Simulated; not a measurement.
# Quasiparticle gap of GaAs (F-43m), part 2 of 3

Wanted: the gap of GaAs (F-43m) with a many-body correction, and the time that it takes.

HSE06, then G0W0 on it, plane waves, PAW. Known limits of the many-body steps: finite bands, screening cutoff and k mesh; no spin-orbit coupling in G0W0; d shells not analysed.

So far. Step 2 (HSE06 levels on the mesh and at listed points): Over mesh and listed points the gap is 1.474 eV, direct, at k = Γ.

In doubt: masses and optical values from hybrid runs of this build are listed as unsure, which bears on the screening that GW takes from such a start.

## Step 3: The quasiparticle correction

G0W0 replaces the xc potential by a self-energy built once from the orbitals of the start. Levels are corrected in the window of bands that the input names, at points of the mesh.

This step: G0W0 on HSE06, plane waves, PAW.

The input, input.yaml:

```yaml
crystal:
  lattice:
    - [0.0, 2.82685, 2.82685]
    - [2.82685, 0.0, 2.82685]
    - [2.82685, 2.82685, 0.0]
  atoms:
    - { symbol: Ga, position: [0.0, 0.0, 0.0] }
    - { symbol: As, position: [0.25, 0.25, 0.25] }
kpoints:
  mp_grid: { grid: [8, 8, 8] }
hamiltonian:
  xc: hse06
  pseudopotentials: { kind: paw, source: dft }
scf:
  occupations: { method: fixed }
gw:
  n_empty_bands: 405
  ecut_chi: 250
  qp_bands: [v2, c2]
  qp_kpoints: band_edges
  screening: { model: contour_deformation }
```

The run is started by

```sh
$ dft run input.yaml --threads 3 --pin off --max-ram 92160MiB --backend cuda --events-out ev --progress --plain --runs-dir out --devices 1 --max-vram 13GiB
```

Numbers of over 12 decimals in the logs are rounded to 6 here.

The log of the run:

```text
GPUs: using 1 of 1 available (devices: 1).
[...]
GPU FFT provider: cuFFT
GPU libraries: cuBLAS 13.8.2, cuFFT 12.4.0, cuSOLVER 12.3.4
Crystal: 2 atoms, lattice volume = 45.179 Å³
Basis set: ecut = 1020 eV, 3383 PW (Γ)
Bands: 22, of which v1, the nominal top of the filled ones, is band 18 counted from 1 (17 counted from 0)
Symmetry: 24 space group operations
[...]
k-points: 29 of 512 (time reversal used)
[...]
GPU buffer pool allocated for 110592 grid points (all kernels)
[...]
SCF iter   1: F=—  HF=-13270.915622 eV  |F-HF|=—  |Δ(HF+E_count)|=         —  Δρ=4.87e-2  dr2=5.96e-1  ethr=1.00e-1  ⟨swp⟩=5.0  Hψ=1730  notcnv=0
[...]
SCF iter   6: F=-13270.869802 eV  HF=-13270.869804 eV  |F-HF|=2.30e-6  |Δ(HF+E_count)|=   2.90e-5  Δρ=1.18e-4  dr2=3.91e-6  ethr=1.43e-7  ⟨swp⟩=3.4  Hψ=1802  notcnv=0
SCF 1 stopped early in 6 iterations: F = -13270.869802 eV  dr2 = 3.91e-6
[...]
GPU FFT provider: cuFFT
GPU libraries: cuBLAS 13.8.2, cuFFT 12.4.0, cuSOLVER 12.3.4
[...]
GPU buffer pool allocated for 110592 grid points (all kernels)
[...]
Frozen-core exchange: fock
SCF iter   1: F=—  HF=-13272.660996 eV  |F-HF|=—  |Δ(HF+E_count)|=         —  Δρ=1.79e-2  dr2=5.75e-2  ethr=1.09e-7  ⟨swp⟩=7.3  Hψ=3817  notcnv=0
[...]
SCF iter   7: F=-13272.650830 eV  HF=-13272.650830 eV  |F-HF|=1.74e-7  |Δ(HF+E_count)|=   4.80e-6  Δρ=2.51e-5  dr2=8.33e-7  ethr=5.64e-10  ⟨swp⟩=4.0  Hψ=2430  notcnv=0
SCF 2 stopped early in 7 iterations: F = -13272.650830 eV  dr2 = 8.33e-7
hybrid outer 1: dexx = +1.264e-2 eV, tail = 2.70e-5 eV
GPU FFT provider: cuFFT
GPU libraries: cuBLAS 13.8.2, cuFFT 12.4.0, cuSOLVER 12.3.4
GPU buffer pool allocated for 110592 grid points (all kernels)
[...]
Frozen-core exchange: fock
SCF iter   1: F=—  HF=-13272.650865 eV  |F-HF|=—  |Δ(HF+E_count)|=         —  Δρ=1.11e-4  dr2=3.27e-6  ethr=3.75e-7  ⟨swp⟩=3.0  Hψ=1493  notcnv=0
[...]
SCF iter   3: F=-13272.650865 eV  HF=-13272.650865 eV  |F-HF|=1.21e-8  |Δ(HF+E_count)|=   3.61e-7  Δρ=6.57e-6  dr2=2.01e-8  ethr=5.65e-10  ⟨swp⟩=3.6  Hψ=1811  notcnv=0  defer=3
SCF 3 converged in 3 iterations: F = -13272.650865 eV  dr2 = 2.01e-8
[...]
NSCF: frozen V_eff on 29 k-points
Exchange-term sweep: 0 of 29 (spin, k) points
Exchange-term sweep: 2 of 29 (spin, k) points
Exchange-term sweep: 3 of 29 (spin, k) points
Exchange-term sweep: 5 of 29 (spin, k) points
Exchange-term sweep: 6 of 29 (spin, k) points
Exchange-term sweep: 8 of 29 (spin, k) points
Exchange-term sweep: 9 of 29 (spin, k) points
Exchange-term sweep: 11 of 29 (spin, k) points
Exchange-term sweep: 12 of 29 (spin, k) points
Exchange-term sweep: 14 of 29 (spin, k) points
Exchange-term sweep: 15 of 29 (spin, k) points
Exchange-term sweep: 16 of 29 (spin, k) points
Exchange-term sweep: 18 of 29 (spin, k) points
Exchange-term sweep: 19 of 29 (spin, k) points
Exchange-term sweep: 21 of 29 (spin, k) points
Exchange-term sweep: 22 of 29 (spin, k) points
Exchange-term sweep: 24 of 29 (spin, k) points
Exchange-term sweep: 25 of 29 (spin, k) points
Exchange-term sweep: 27 of 29 (spin, k) points
Exchange-term sweep: 28 of 29 (spin, k) points
Exchange-term sweep: 29 of 29 (spin, k) points
G₀W₀ screening: q 1/29
[... further progress lines ...]
[...]
Free energy (F): -13272.650865 eV
Frozen-core exchange: fock
[...]
Internal energy: -13272.650865 eV  (E = F + TS)
E sigma→0 (E₀):  -13272.650865 eV
Fermi energy:    8.440869 eV
[...]
--- Band table (eV; the first three rows and the last of 29) ---
  k-point 0: bands = [... 14 lower, -5.5176, 8.4409, 8.4409, 8.4409, 9.8586, 12.9780]
  k-point 1: bands = [... 14 lower, -5.3217, 6.4887, 8.1926, 8.1926, 10.8514, 13.3491]
  k-point 2: bands = [... 14 lower, -4.7696, 4.0423, 7.7165, 7.7165, 10.6921, 13.8959]
  k-point 28: bands = [... 14 lower, -2.7104, 1.2809, 4.5951, 4.8351, 13.8902, 14.0743]
  guard bands above this table: 2 of the run's 22 bands. The solve was not asked for them (output.publish_guard_bands: true or output.eigenvalues: true publishes all)
--- G₀W₀: contour deformation, 8 samples at zero and on the imaginary axis and 3 off it, 512 q-points, 405 empty bands' worth ---
  eigenvalues of the whole cell's RPA ε∞ on this k-mesh (on a slab, of 1 + 4πα/V) = 10.2305, 10.2305, 10.2305; static W/v taken at q = 0 is 0.097747
  bands read: the sum over 423 bands ends inside a degenerate multiplet in 4 slots, whose members it reads at an even weight; the widest, k=1: bands 423 to 424 (counted from 1) at 1/2 each
  gw.qp_kpoints: band_edges: 13 of 29 stored k-points solved, in 1 pass; an edge of the gap read off the rows below is read off those points alone
    valence top: of the k-points left out ik 10 came nearest to being solved in a further pass, in band 18 (counted from 1, as in the quasiparticle table): it holds the edge there only if its correction is more favourable than any solved in that band by at least 0.675 eV; those differ by 0.099 eV
    conduction bottom: of the k-points left out ik 18 came nearest to being solved in a further pass, in band 19 (counted from 1, as in the quasiparticle table): it holds the edge there only if its correction is more favourable than any solved in that band by at least 0.761 eV; those differ by 0.161 eV
    ik  band        ε_KS         Σx   Σc(E_QP)       V_xc       Z   E_QP_lin       E_QP  E_QP is
     0    17      8.4409   -16.6678     0.7254   -15.5181  0.7937     8.0145     8.0165  root
     0    18      8.4409   -16.6678     0.7254   -15.5181  0.7937     8.0145     8.0165  root
     0    19      9.8586   -11.5378    -3.8409   -15.2244  0.8052     9.7045     9.7043  root
     0    20     12.9780    -7.6231    -4.1628   -11.5974  0.7909    12.7899    12.7894  root
     1    17      8.1926   -16.4778     0.7857   -15.2713  0.7924     7.7697     7.7717  root
     1    18      8.1926   -16.4778     0.7857   -15.2713  0.7924     7.7697     7.7717  root
     1    19     10.8514   -10.6562    -3.8468   -14.3321  0.8007    10.6807    10.6803  root
     1    20     13.3491    -7.7311    -4.2634   -11.7941  0.7864    13.1492    13.1486  root
     2    17      7.7165   -16.2719     0.9363   -14.9209  0.7893     7.2998     7.3019  root
     2    18      7.7165   -16.2719     0.9363   -14.9209  0.7893     7.2998     7.3019  root
     2    19     10.6921    -9.5149    -3.8532   -13.2017  0.8031    10.5259    10.5256  root
     2    20     13.8959    -7.5788    -4.4122   -11.7717  0.7798    13.6774    13.6766  root
     3    17      7.3427   -16.1897     1.0642   -14.7170  0.7865     6.9319     6.9341  root
     3    18      7.3427   -16.1897     1.0642   -14.7170  0.7865     6.9319     6.9341  root
     3    19     10.3354    -9.4707    -3.7652   -13.0717  0.8051    10.1715    10.1712  root
     3    20     13.9635    -7.1837    -4.3835   -11.3439  0.7814    13.7411    13.7402  root
     4    17      7.2073   -16.1705     1.1110   -14.6534  0.7855     6.7990     6.8012  root
     4    18      7.2073   -16.1705     1.1110   -14.6534  0.7855     6.7990     6.8012  root
     4    19     10.2011    -9.5122    -3.7334   -13.0827  0.8056    10.0385    10.0382  root
     4    20     13.8974    -7.0426    -4.3459   -11.1666  0.7833    13.6763    13.6755  root
     5    17      7.7463   -16.1379     0.9015   -14.8240  0.7897     7.3318     7.3339  root
     5    18      7.7463   -16.1379     0.9015   -14.8240  0.7897     7.3318     7.3339  root
     5    19     11.6329   -11.1942    -3.9773   -14.9940  0.7935    11.4558    11.4554  root
     5    20     12.2749    -7.3429    -3.9811   -11.1028  0.7995    12.0545    12.0538  root
     8    17      6.1248   -15.7016     1.3276   -14.0045  0.7761     5.7530     5.7552  root
     8    18      6.8768   -15.9950     1.2123   -14.3841  0.7827     6.4759     6.4782  root
     8    19     11.2748    -9.4409    -3.8912   -13.1499  0.7995    11.0929    11.0925  root
     8    20     13.5725    -6.8451    -4.3012   -10.8981  0.7868    13.3253    13.3243  root
    11    17      7.0057   -15.6265     1.0815   -14.1490  0.7844     6.6074     6.6097  root
    11    18      8.1419   -16.5441     0.8139   -15.3081  0.7919     7.7177     7.7198  root
    11    19     11.6011   -10.2299    -4.0884   -14.1508  0.7950    11.4339    11.4335  root
    11    20     13.2841    -7.8822    -4.1561   -11.7882  0.7898    13.0349    13.0339  root
    12    17      6.6200   -15.7938     1.2922   -14.1117  0.7798     6.2277     6.2300  root
    12    18      6.6200   -15.7938     1.2922   -14.1117  0.7798     6.2277     6.2300  root
    12    19     11.1021    -7.4541    -3.7564   -11.0117  0.8048    10.9037    10.9032  root
    12    20     12.5291    -8.2336    -4.2431   -12.2440  0.7923    12.2972    12.2964  root
    17    17      5.8128   -15.6619     1.5756   -13.7205  0.7710     5.4447     5.4470  root
    17    18      5.8128   -15.6619     1.5756   -13.7205  0.7710     5.4447     5.4470  root
    17    19     10.5252    -7.2095    -3.6344   -10.6345  0.8085    10.3163    10.3158  root
    17    20     11.4277    -7.2724    -3.8948   -10.9467  0.8034    11.2079    11.2073  root
    20    17      5.5287   -15.6206     1.6733   -13.5918  0.7675     5.1707     5.1731  root
    20    18      5.5287   -15.6206     1.6733   -13.5918  0.7675     5.1707     5.1731  root
    20    19     10.4965    -6.6020    -3.6468   -10.0121  0.8106    10.2604    10.2598  root
    20    20     10.7634    -7.8096    -3.7187   -11.3398  0.8055    10.5753    10.5749  root
    23    17      4.9810   -15.4923     1.7990   -13.3709  0.7579     4.6562     4.6586  root
    23    18      6.3536   -15.6614     1.3583   -13.9177  0.7779     5.9658     5.9682  root
    23    19     12.3021    -9.0853    -4.1980   -13.0889  0.7911    12.1081    12.1076  root
    23    20     13.3531    -6.4969    -4.2040   -10.4321  0.7912    13.0855    13.0843  root
    28    17      4.5951   -15.3470     2.0349   -13.0055  0.7494     4.2863     4.2885  root
    28    18      4.8351   -14.8784     1.8534   -12.6993  0.7564     4.5070     4.5095  root
    28    19     13.8902    -6.9935    -4.2775   -10.9555  0.7823    13.5765    13.5747  root
    28    20     14.0743    -9.1150    -4.8399   -13.7269  0.7614    13.8474    13.8463  root
```

Run time: 8.7 min. Hardware: 1 × NVIDIA H100 80GB HBM3 (shared by 6 runs) with 3 threads of AMD EPYC 7R13 (Zen 3), shared host; peak memory 12 GiB.

Numbers from this step:

- bands summed: 423
- RPA ε∞ on this mesh (eigenvalues): 10.23, 10.23, 10.23
- plane waves in the screening matrix: 411
- q-points in the mesh: 512
- G0W0 gap over the corrected points: 1.688 eV
- k of the valence top: 0, 0, 0
- k of the conduction bottom: 0, 0, 0
- starting gap on the mesh: 1.418 eV
- Z at the valence top: 0.7937
- Z at the conduction bottom: 0.8052
- least direct G0W0 gap over the corrected points: 1.688 eV

Over 13 of 29 irreducible mesh points the G0W0 gap is 1.688 eV, direct, at k = Γ. The HSE06 gap of this run on the mesh is 1.418 eV. The two states that bound the G0W0 gap lie that far apart at the start, so the correction of the gap is 1.688 − 1.418 = +0.270 eV. The start of this run differs from the step before in mesh (4×4×4 and 8×8×8), files (soft_1 PAW and hard PAW) and plane-wave cutoff (420 eV and 1020 eV).

Labels follow the order of the start: v1 is the top filled band, c1 the lowest empty one; levels that stay degenerate share a row, the window can cut a multiplet, doubted levels are not marked in this list, bands outside the window were not corrected, and the list may be a part of the corrected levels. The levels before and after the correction (eV, zero at the valence-band top of each column):

|  | conduction bottom | valence top |
| --- | --- | --- |
| HSE06 | 1.42 | 0.00 |
| G0W0 | 1.69 | 0.00 |

|  | level | occupation | energy (eV) |
| --- | --- | --- | --- |
| HSE06 | Γ v2-v1 | 2 | 0.000 |
| HSE06 | Γ c1 | 0 | 1.418 |
| HSE06 | Γ c2 | 0 | 4.537 |
| G0W0 | Γ v2-v1 | 2 | 0.000 |
| G0W0 | Γ c1 | 0 | 1.688 |
| G0W0 | Γ c2 | 0 | 4.773 |

The parts of the quasiparticle energy for the two states that bound the G0W0 gap, in eV on the run's own scale (QP = start + Σx + Σc − Vxc, with Σc at the quasiparticle energy):

| edge | k | band | start | Σx | Σc | Vxc | Z | QP |
| --- | --- | --- | --- | --- | --- | --- | --- | --- |
| valence top | Γ | 17 | 8.441 | −16.668 | 0.725 | −15.518 | 0.794 | 8.017 |
| conduction bottom | Γ | 19 | 9.859 | −11.538 | −3.841 | −15.224 | 0.805 | 9.704 |

For a hybrid start, Vxc holds its share of exact exchange.

(Continued in part 3 of 3.)

[Paths, hosts, dates, memory and timing lines, banners, echoed tables and standing remarks are left out of the program output.]

[Logs are printed without paths, hosts, clocks, repeated set-up lines and the standing remarks that a program may print on its own settings, such as how far it seeks lower states.]

[Runs of the session that timed out or met a known fault of the program may be left out.]

[Cells called generated may have been cut or substituted from an entry of the Crystallography Open Database or the Materials Project.]

[Hosts, paths, dates, database ids (printed as entryN), source tags and the programs' standing remarks are cut or masked in the printed files.]

[Where an RPA ε∞ is given, it is that of the G0W0 mesh and is not shown converged in it. Names of k-points follow the symmetry that the program found, which can be lower than the space group named. Band edges on a path are those of the sampled points; other points can move an edge, and change direct to indirect where valleys lie close.]

[Hybrid gaps are those of their k-mesh and are not shown converged in it.]
